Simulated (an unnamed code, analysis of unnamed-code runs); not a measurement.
# A hop of Rb in RbMgF3 (Pm-3m), charge −1, part 4 of 4

How high is the barrier when Rb changes place in RbMgF3 (Pm-3m)? The case: V_Rb hop (4.1 Å), charge −1, in a cell of 40 host atoms with 1 Rb taken out.

unnamed code; plane-wave PAW DFT, r2SCAN; nudged elastic band between two relaxed defect structures at fixed charge in a uniform background.

So far, barrier forward (eV): step 4 (nudged elastic band, charge −1) 3.11.

## 5. Single point at the top of the path, r2SCAN

A single point at the top of the band gives the levels near the gap and the populations there.

This step: plane-wave PAW DFT, r2SCAN; single point of a defect supercell on a structure of the r2SCAN path.

qm1.top.probe/input.yaml reads:

```yaml
crystal:
  lattice:
    - [8.12006156, 0.0, 0.0]
    - [0.0, 8.12006156, 0.0]
    - [0.0, 0.0, 8.12006156]
  atoms:
    - { symbol: Rb, position: [-0.0002416, 0.0113981, -0.00011778] }
    - { symbol: Mg, position: [0.25860449, 0.25022342, 0.2586704] }
[... 9 atom lines left out ...]
    - { symbol: Mg, position: [0.23903213, 0.75021974, 0.23907619] }
[... 1 atom line left out ...]
    - { symbol: F, position: [0.25084027, 0.50385088, 0.25081375] }
[... 2 atom lines left out ...]
    - { symbol: Mg, position: [0.23908224, 0.7502188, 0.76069241] }
[... 1 atom line left out ...]
    - { symbol: F, position: [0.25077621, 0.50378693, 0.74908472] }
    - { symbol: F, position: [0.20267534, 0.75022847, 0.50001336] }
[... 5 atom lines left out ...]
    - { symbol: Rb, position: [0.49941781, -0.24977715, 0.49978433] }
[... 5 atom lines left out ...]
    - { symbol: Mg, position: [0.76048888, 0.7502167, 0.23920597] }
    - { symbol: F, position: [0.5001196, 0.75022762, 0.20303664] }
[... 2 atom lines left out ...]
    - { symbol: Mg, position: [0.76046035, 0.75021587, 0.76057883] }
    - { symbol: F, position: [0.50005382, 0.75022762, 0.79663391] }
    - { symbol: F, position: [0.74908868, 0.50362229, 0.74920749] }
    - { symbol: F, position: [0.79619322, 0.75022599, 0.49994705] }
total_charge: -1
basis:
  ecutwfc: 500
  xc_grid: 2
hamiltonian:
  xc: r2scan
kpoints:
  mp_grid: { grid: [1, 1, 1] }
scf:
  occupations: { method: fixed }
  max_iter: 100
output:
  forces: true
  eigenvalues: true
  eigenstates: { localisation: true }
  populations: true
  write_density: true
  write_potential: true
  volumetric_format: npy
  elf: true
checkpoint:
  write: "../qm1.top.probe.run"
  compress: false
  write_wavefunctions: false
  write_every: 100000
```

Launch:

```
> dft run input.yaml --threads 4 --pin off --max-ram 7536MiB --backend cpu --events-out ev --progress --plain --runs-dir out
```

Numbers of over 12 decimals in the logs are rounded to 6 here.

What it wrote:

```text
[...]
Warning: the atoms were moved onto the symmetric positions of the space group found under crystal.symmetry.tolerance 1.0e-5 (fractional; [...]
[...]
Crystal: 39 atoms, lattice volume = 535.400 Å³
Basis set: ecut = 500 eV, 13613 PW (Γ), exchange–correlation on 120×120×120 points (8 copies of the dense FFT grid, shifted against one another)
Bands: 195, of which v1, the nominal top of the filled ones, is band 156 counted from 1 (155 counted from 0)
Symmetry: 2 space group operations
[...]
k-points: 1
[...]
SCF iter   1: F=—  HF=-57849.981961 eV  |F-HF|=—  |Δ(HF+E_count)|=         —  Δρ=5.94e-3  dr2=1.44e-1  dr2_τ=7.42e-1  ethr=1.77e-3  ⟨swp⟩=5.0  Hψ=674  notcnv=0  defer=37
[...]
SCF iter   9: F=-57850.884254 eV  HF=-57850.884254 eV  |F-HF|=1.44e-8  |Δ(HF+E_count)|=   1.66e-7  Δρ=1.89e-6  dr2=1.51e-8  dr2_τ=1.81e-9  ethr=3.21e-11  ⟨swp⟩=23.0  Hψ=1966  notcnv=0
[...]
[... 5 atoms left out ...]
  atom  26  Rb    -0.00090558     0.00000000     0.00389285
  [... 5 atoms left out ...]
  atom  32  Mg    -0.00135419     0.00000000    -0.00025469
  atom  33  F     -0.00442180     0.00000000     0.00339176
  [... 2 atoms left out ...]
  atom  36  Mg    -0.00059859     0.00000000    -0.00083972
  atom  37  F     -0.00311392     0.00000000    -0.00512834
  [... 1 atom left out ...]
  atom  39  F     -0.00048951     0.00000000    -0.00050723
  max |Σ_I F_I| component: 2.12e-3 eV/Å
--- Band table (eV) ---
[...]
--- Löwdin populations: 39 sites ---
  site symbol       q [e]
     0     Rb      8.1519
     1     Mg      8.3217
  [... 9 atoms left out ...]
    11     Mg      8.3302
  [... 1 atom left out ...]
    13      F      7.7939
  [... 2 atoms left out ...]
    16     Mg      8.3302
  [... 2 atoms left out ...]
    19      F      7.7927
  [... 5 atoms left out ...]
    25     Rb      8.0942
  [... 5 atoms left out ...]
    31     Mg      8.3302
    32      F      7.7927
  [... 2 atoms left out ...]
    35     Mg      8.3302
    36      F      7.7927
  [... 1 atom left out ...]
    38      F      7.7927
  spilling = 0.004350 (of n_electrons = 312.000000)
[key lines of the parts left out:]
SCF converged after 9 iterations
Free energy (F): -57850.884254 eV
Fermi energy:    2.189178 eV
```

It took 13 s on 4 threads of Arm Neoverse V1, shared host; peak memory 0.83 GiB; 30 s of CPU time.

Read from the output:

- free energy: -57850.8843 eV

From eigenstates.tsv, first k-point; energies on the run's zero. The participation number counts the atoms that a state is spread over, of 39; bands count from 0.

```csv
spin,band,energy (eV),occupation,participation,largest share on,share
both,150,1.986,2.00,5.7,F20,0.29
both,151,2.046,2.00,19.7,F10,0.07
both,152,2.059,2.00,21.3,F4,0.06
both,153,2.079,2.00,13.9,F30,0.13
both,154,2.080,2.00,13.8,F28,0.13
both,155,2.189,2.00,7.7,F10,0.16
both,156,9.963,0.00,29.6,Rb26,0.10
both,157,12.058,0.00,17.5,Rb26,0.19
both,158,12.519,0.00,7.1,Rb26,0.33
both,159,12.625,0.00,23.6,Rb26,0.10
both,160,12.764,0.00,17.2,Rb1,0.12
```

Under r2SCAN at the zone centre alone, the highest filled state is spread over 8 of 39 atoms, and the lowest empty one, 7.77 eV above it, is spread over 30 of 39 atoms.

Löwdin populations of the atoms near the centre, and their excess over far atoms of the same element, which can also hold differences between inequivalent host sites (the log counts sites from 0):

```csv
atom,distance from the centre (Å),electrons,excess
Rb26,0.01,8.094,-0.050
F39,2.41,7.793,-0.003
F37,2.41,7.793,-0.003
F33,2.41,7.793,-0.003
F20,2.41,7.793,-0.003
Mg36,2.99,8.330,0.008
Mg32,2.99,8.330,0.008
Mg17,2.99,8.330,0.008
```

Valence density in the ac plane at fractional y = 0.750, through the centre, with atoms of Mg and F and Rb within 0.45 Å of it. It is the smooth field of the valence electrons, not physical close to the nuclei.

Ten steps, logarithmic in the rise over the least value, from '0' (0 e/Å³) to '9' (23 e/Å³), each cell a mean:
```
00026774100000025774100
00013442001110013442100
21001211013442001221011
53112441025764102441124
86326984136885216984247
86327995125663127994247
64214762012332014762135
22101210001111001210012
00011110012221000121000
00134431124443112354200
00257752134444213686410
00258852134444213687410
00146641134444212565310
00013310023332101232100
11001100001111000110001
43102541001221002541124
75316984024553116984147
86327995136874127994247
65214762136874114762136
32101210014553101221012
00012331001221012331000
00025653100000024663100
00036874100000026885200
```
Columns run along a (8.1 Å), rows up along c (8.1 Å). Atoms in or near the plane, at fractional coordinates: Mg at (0.24, 0.24), F at (0.00, 0.24), F at (0.24, 0.00), Mg at (0.24, 0.76), F at (0.00, 0.76), F at (0.20, 0.50), Rb at (0.50, 0.50), Mg at (0.76, 0.24), F at (0.50, 0.20), F at (0.76, 0.00), Mg at (0.76, 0.76), F at (0.50, 0.80), F at (0.80, 0.50).

ELF in the ac plane at fractional y = 0.750, through the centre, with atoms of Mg and F and Rb within 0.45 Å of it. It is the smooth field of the valence electrons, not physical close to the nuclei.

Ten even steps from '0' (0.01) to '9' (0.86), each cell a mean:
```
00279788400000179889500
10048886103541037887200
64102321037986102331025
98401220179888401220179
79713342188679503342388
69714333079898414332388
99502441036765103431279
75200100001111000100037
20025431046775201454101
00389972289999515898610
01797883298359716978840
02797784297139717868950
01588983299789616989730
00157861179998303787300
53001100012221000011014
98401320013432101320168
79613342068888304342388
68714233189789414332387
99602431178779502431289
86200110058997200110047
31026764015763025774102
00169898301210059998400
00389679500000279679610
```
Columns run along a (8.1 Å), rows up along c (8.1 Å). Atoms in or near the plane, at fractional coordinates: Mg at (0.24, 0.24), F at (0.00, 0.24), F at (0.24, 0.00), Mg at (0.24, 0.76), F at (0.00, 0.76), F at (0.20, 0.50), Rb at (0.50, 0.50), Mg at (0.76, 0.24), F at (0.50, 0.20), F at (0.76, 0.00), Mg at (0.76, 0.76), F at (0.50, 0.80), F at (0.80, 0.50).

Electrostatic potential energy in the ac plane at fractional y = 0.750, through the centre, with atoms of Mg and F and Rb within 0.45 Å of it. With pseudopotentials it is smooth inside the atoms' cores, unlike the true potential.

Ten even steps from '0' (-73 eV) to '9' (11 eV), each cell a mean:
```
99996458999999996447999
99998789999999999779999
99999889999889999889999
78987668996458987668997
45884016895447984016874
45883015897558973006874
67986347899889986347986
99998788999999988788999
99999999998888999999999
99997799985236899878999
99974479961003898545899
99964469860002898544899
99985589972015899756999
99999999987668999999999
99999889999999998889999
78987568999999987568998
46884026898679984116885
45883005895447973006874
57986347995447986347986
99998888998679998888999
99999889999999999889999
99997569999999997558999
99995447999999996447999
```
Columns run along a (8.1 Å; values clipped at the 3rd and 97th percentile), rows up along c (8.1 Å). Atoms in or near the plane, at fractional coordinates: Mg at (0.24, 0.24), F at (0.00, 0.24), F at (0.24, 0.00), Mg at (0.24, 0.76), F at (0.00, 0.76), F at (0.20, 0.50), Rb at (0.50, 0.50), Mg at (0.76, 0.24), F at (0.50, 0.20), F at (0.76, 0.00), Mg at (0.76, 0.76), F at (0.50, 0.80), F at (0.80, 0.50).

The distance between the highest filled and the lowest empty level goes from 8.15 eV at the start to 7.77 eV at the top.

## 6. Band with another choice: the other initial path

Another first guess tests whether the band finds the same path.

This step: plane-wave PAW DFT, r2SCAN; nudged elastic band between two relaxed defect structures at fixed charge in a uniform background.

qm1.try0/input.yaml reads:

```yaml
crystal:
  lattice:
    - [8.12006156, 0.0, 0.0]
    - [0.0, 8.12006156, 0.0]
    - [0.0, 0.0, 8.12006156]
  atoms:
    - { symbol: Rb, position: [-0.00013959, -0.00031978, -8.206e-05] }
    - { symbol: Mg, position: [0.25349608, 0.25330702, 0.25354987] }
    - { symbol: F, position: [-0.000143, 0.24960351, 0.24983408] }
    - { symbol: F, position: [0.24978912, -0.00033539, 0.2498389] }
    - { symbol: F, position: [0.24978867, 0.24960847, -9.282e-05] }
    - { symbol: Rb, position: [-0.00015629, -0.00033752, 0.49991317] }
    - { symbol: Mg, position: [0.25350184, 0.25332052, 0.74626239] }
    - { symbol: F, position: [-0.00014898, 0.24959489, 0.7499875] }
    - { symbol: F, position: [0.24978864, -0.00033435, 0.74998694] }
    - { symbol: F, position: [0.24589929, 0.24571087, 0.49991049] }
    - { symbol: Rb, position: [-0.00015103, 0.49967271, -0.0001008] }
    - { symbol: Mg, position: [0.25351302, 0.74602227, 0.2535623] }
    - { symbol: F, position: [-0.00013803, 0.7497332, 0.24983496] }
    - { symbol: F, position: [0.24592131, 0.49966438, 0.24598992] }
    - { symbol: F, position: [0.2497972, 0.7497336, -8.556e-05] }
    - { symbol: Rb, position: [-0.00014355, 0.49967237, 0.49992177] }
    - { symbol: Mg, position: [0.25350231, 0.74603515, 0.74625973] }
    - { symbol: F, position: [-0.00014032, 0.74973427, 0.74999111] }
    - { symbol: F, position: [0.24591993, 0.49966798, 0.75384594] }
    - { symbol: F, position: [0.24591973, 0.75360932, 0.49991427] }
    - { symbol: Rb, position: [0.49986722, -0.00033853, -9.627e-05] }
    - { symbol: Mg, position: [0.74620768, 0.25330753, 0.25355235] }
    - { symbol: F, position: [0.49985149, 0.24572222, 0.24597882] }
    - { symbol: F, position: [0.7499362, -0.00033598, 0.24984989] }
    - { symbol: F, position: [0.74991367, 0.2495825, -9.611e-05] }
    - { symbol: Rb, position: [0.49987696, -0.00032351, 0.49990859] }
    - { symbol: Mg, position: [0.74620552, 0.25332022, 0.74625948] }
    - { symbol: F, position: [0.49984953, 0.24572498, 0.75383064] }
    - { symbol: F, position: [0.74993221, -0.00033737, 0.74996345] }
    - { symbol: F, position: [0.75379156, 0.24573676, 0.49990693] }
    - { symbol: Rb, position: [0.49985511, 0.49968303, -9.431e-05] }
    - { symbol: Mg, position: [0.7462254, 0.74601566, 0.25354719] }
    - { symbol: F, position: [0.49986436, 0.75360738, 0.2459895] }
    - { symbol: F, position: [0.75378816, 0.49966083, 0.24595169] }
    - { symbol: F, position: [0.74991991, 0.74975059, -9.86e-05] }
    - { symbol: Mg, position: [0.7462101, 0.74602242, 0.74625905] }
    - { symbol: F, position: [0.49985223, 0.75358411, 0.75382475] }
    - { symbol: F, position: [0.75378036, 0.49966767, 0.75383745] }
    - { symbol: F, position: [0.75379343, 0.75356691, 0.49989724] }
total_charge: -1
basis:
  ecutwfc: 500
  xc_grid: 2
hamiltonian:
  xc: r2scan
kpoints:
  mp_grid: { grid: [1, 1, 1] }
scf:
  occupations: { method: fixed }
  max_iter: 100
output:
  forces: true
neb:
  images: 5
  f_tol: 0.03
  climbing: true
  initial_path: linear
  max_iterations: 30
  order_check: false
  final_atoms:
    - { symbol: Rb, position: [-0.00015313, 0.00080245, -9.616e-05] }
    - { symbol: Mg, position: [0.25349994, 0.24714282, 0.25355022] }
[... 6 atom lines left out ...]
    - { symbol: F, position: [0.24590135, 0.00077682, 0.75385424] }
[... 2 atom lines left out ...]
    - { symbol: Mg, position: [0.25349303, 0.7544333, 0.25354855] }
[... 4 atom lines left out ...]
    - { symbol: Mg, position: [0.2534964, 0.75443505, 0.74626425] }
[... 2 atom lines left out ...]
    - { symbol: F, position: [0.24589569, 0.74684033, 0.49991075] }
[... 3 atom lines left out ...]
    - { symbol: F, position: [0.75378115, 0.00078341, 0.24597629] }
[... 1 atom line left out ...]
    - { symbol: Rb, position: [0.49985758, -0.4992014, 0.49991121] }
[... 2 atom lines left out ...]
    - { symbol: F, position: [0.75379006, 0.00078127, 0.75383494] }
[... 2 atom lines left out ...]
    - { symbol: Mg, position: [0.74621126, 0.75443234, 0.25354852] }
    - { symbol: F, position: [0.49985099, 0.746831, 0.24596136] }
[... 2 atom lines left out ...]
    - { symbol: Mg, position: [0.74621333, 0.75443245, 0.74626919] }
    - { symbol: F, position: [0.49985266, 0.74685255, 0.75384845] }
[... 1 atom line left out ...]
    - { symbol: F, position: [0.75380392, 0.74683045, 0.49990877] }
```

What it wrote:

```text
[...]
parallel-image band execution: 4 concurrent image workers
NEB image 0
Crystal: 39 atoms, lattice volume = 535.400 Å³
Basis set: ecut = 500 eV, 13613 PW (Γ), exchange–correlation on 120×120×120 points (8 copies of the dense FFT grid, shifted against one another)
Bands: 195, of which v1, the nominal top of the filled ones, is band 156 counted from 1 (155 counted from 0)
Symmetry: 1 space group operations
k-points: 1
[...]
SCF iter   1: F=-57853.951046 eV  HF=-57853.125977 eV  |F-HF|=8.25e-1  |Δ(HF+E_count)|=         —  Δρ=5.88e-3  dr2=1.29e-1  dr2_τ=7.08e-1  ethr=1.77e-3  ⟨swp⟩=5.0  Hψ=614  notcnv=0  defer=37
[...]
SCF iter   9: F=-57853.989587 eV  HF=-57853.989587 eV  |F-HF|=2.43e-8  |Δ(HF+E_count)|=   3.86e-7  Δρ=2.24e-6  dr2=2.78e-8  dr2_τ=2.86e-9  ethr=3.21e-11  ⟨swp⟩=4.0  Hψ=629  notcnv=0
SCF 1 converged in 9 iterations: F = -57853.989587 eV  dr2 = 2.78e-8
[...]
NEB image 6
[...]
SCF 2 converged in 9 iterations: F = -57853.989499 eV  dr2 = 2.83e-8
[...]
NEB end point (image 0): max|allowed force component| = 1.562e-3 eV/Å (the criterion of neb.relax_end_points is 1.000e-2)
NEB end point (image 6): max|allowed force component| = 2.001e-3 eV/Å (the criterion of neb.relax_end_points is 1.000e-2)
NEB image 1
[...]
SCF 3 converged in 9 iterations: F = -57853.003041 eV  dr2 = 2.50e-8
NEB image 2
[...]
cell:  # Å, volume = 535.3995 Å³
    - [8.12006156, 0.0, 0.0]
    - [0.0, 8.12006156, 0.0]
    - [0.0, 0.0, 8.12006156]
  atoms:
    - { symbol: Rb, position: [-0.000147, 0.011376, -9.21843952520377e-5] }
    - { symbol: Mg, position: [0.258621, 0.250219, 0.258682] }
    - { symbol: F, position: [-0.000164, 0.250230, 0.249539] }
    - { symbol: F, position: [0.250948, -0.003265, 0.250999] }
    - { symbol: F, position: [0.249478, 0.250230, -0.000103] }
    - { symbol: Rb, position: [-0.000137, 0.009378, 0.499906] }
    - { symbol: Mg, position: [0.258624, 0.250220, 0.741107] }
    - { symbol: F, position: [-0.000165, 0.250231, 0.750258] }
    - { symbol: F, position: [0.250954, -0.003270, 0.748820] }
    - { symbol: F, position: [0.245012, 0.250228, 0.499896] }
    - { symbol: Rb, position: [-0.000147, 0.489098, -9.245574531417001e-5] }
    - { symbol: Mg, position: [0.239195, 0.750218, 0.239243] }
    - { symbol: F, position: [-0.000129, 0.750235, 0.235283] }
    - { symbol: F, position: [0.250942, 0.503700, 0.250995] }
[...]
- { symbol: Rb, position: [-0.000136, 0.491088, 0.499906] }
    - { symbol: Mg, position: [0.239192, 0.750218, 0.760592] }
[...]
- { symbol: Rb, position: [0.499851, 0.009378, -8.591106458180857e-5] }
    - { symbol: Mg, position: [0.741044, 0.250220, 0.258688] }
[...]
- { symbol: Rb, position: [0.499891, -0.249777, 0.499931] }
    - { symbol: Mg, position: [0.741040, 0.250220, 0.741101] }
[...]
- { symbol: Rb, position: [0.499850, 0.491088, -8.577164178024558e-5] }
    - { symbol: Mg, position: [0.760545, 0.750218, 0.239240] }
[...]
- { symbol: F, position: [0.764495, 0.750236, -8.114971002163409e-5] }
    - { symbol: Mg, position: [0.760547, 0.750218, 0.760597] }
    - { symbol: F, position: [0.499860, 0.750226, 0.796711] }
    - { symbol: F, position: [0.748761, 0.503714, 0.748813] }
    - { symbol: F, position: [0.796670, 0.750226, 0.499912] }
[key lines of the parts left out:]
SCF converged after 2 iterations
Free energy (F): -57850.884140 eV
Fermi energy:    2.187326 eV
```

Wall time 4.9 min (4 threads); peak memory 2.4 GiB; 13 min of CPU time.

The change under test: the other initial path; step limits can differ too, as the input shows.

Images along the path:

```csv
image,path (Å),energy (eV),"Rb26: x, y, z (Å)"
0,0.000,0.0000,"4.059, -0.003, 4.059"
1,0.743,0.6594,"4.059, -0.621, 4.059"
2,1.485,2.1610,"4.059, -1.300, 4.059"
3,2.228,3.1054,"4.059, -2.028, 4.059"
4,2.970,2.1613,"4.059, -2.756, 4.059"
5,3.713,0.6598,"4.059, -3.435, 4.059"
6,4.455,0.0001,"4.059, -4.054, 4.059"
```

This step gave:

* free energy: -57850.8841 eV
* barrier forward: 3.105 eV
* barrier backward: 3.105 eV
* end less start: 8.80e-5 eV
* hop length: 4.051 Å

Track of the atom that was set to move:

```csv
image,x (Å),y (Å),z (Å),nearest neighbour,distance (Å)
0,4.059,-0.003,4.059,F,2.871
1,4.059,-0.621,4.059,F,2.636
2,4.059,-1.3,4.059,F,2.466
3,4.059,-2.028,4.059,F,2.41
4,4.059,-2.756,4.059,F,2.466
5,4.059,-3.435,4.059,F,2.636
6,4.059,-4.054,4.059,F,2.871
```

This gives 3.105 eV against the band's 3.105 eV, in 6 iterations against 6.

## 7. Summary of results

| Quantity | Value |
| --- | --- |
| barrier forward | 3.11 eV |
| barrier backward | 3.11 eV |
| end less start | 0.00 eV |
| hop length | 4.05 Å |
| band iterations, as the log counts them | 6 |

**Reading.** The top of the band lies 3.11 eV above the start and 3.11 eV above the end, which are alike in energy and neighbours. With an assumed prefactor of 1e13 per second it gives one hop a second along this one path at about 1200 K; whether such hops link up through the crystal wasn't checked. At the top Rb26 stands 2.41 Å from its nearest F, 0.46 Å closer than at the start. The order of the top as a saddle was not checked for all atoms, so a bent path could be lower. No image-charge correction is applied; it largely cancels along a path if the charge stays localised alike. What this leaves open: sampling at the zone centre alone can move energies of charged and open-shell states by tenths of an eV or more in cells of this size; periodic copies of the defect are only 8.1 Å apart.

[Logs are printed without paths, hosts, clocks, repeated set-up lines and the standing remarks that a program may print on its own settings, such as how far it seeks lower states.]

[Hosts, paths, dates, database ids (printed as entryN), source tags and the programs' standing remarks are cut or masked in the printed files.]
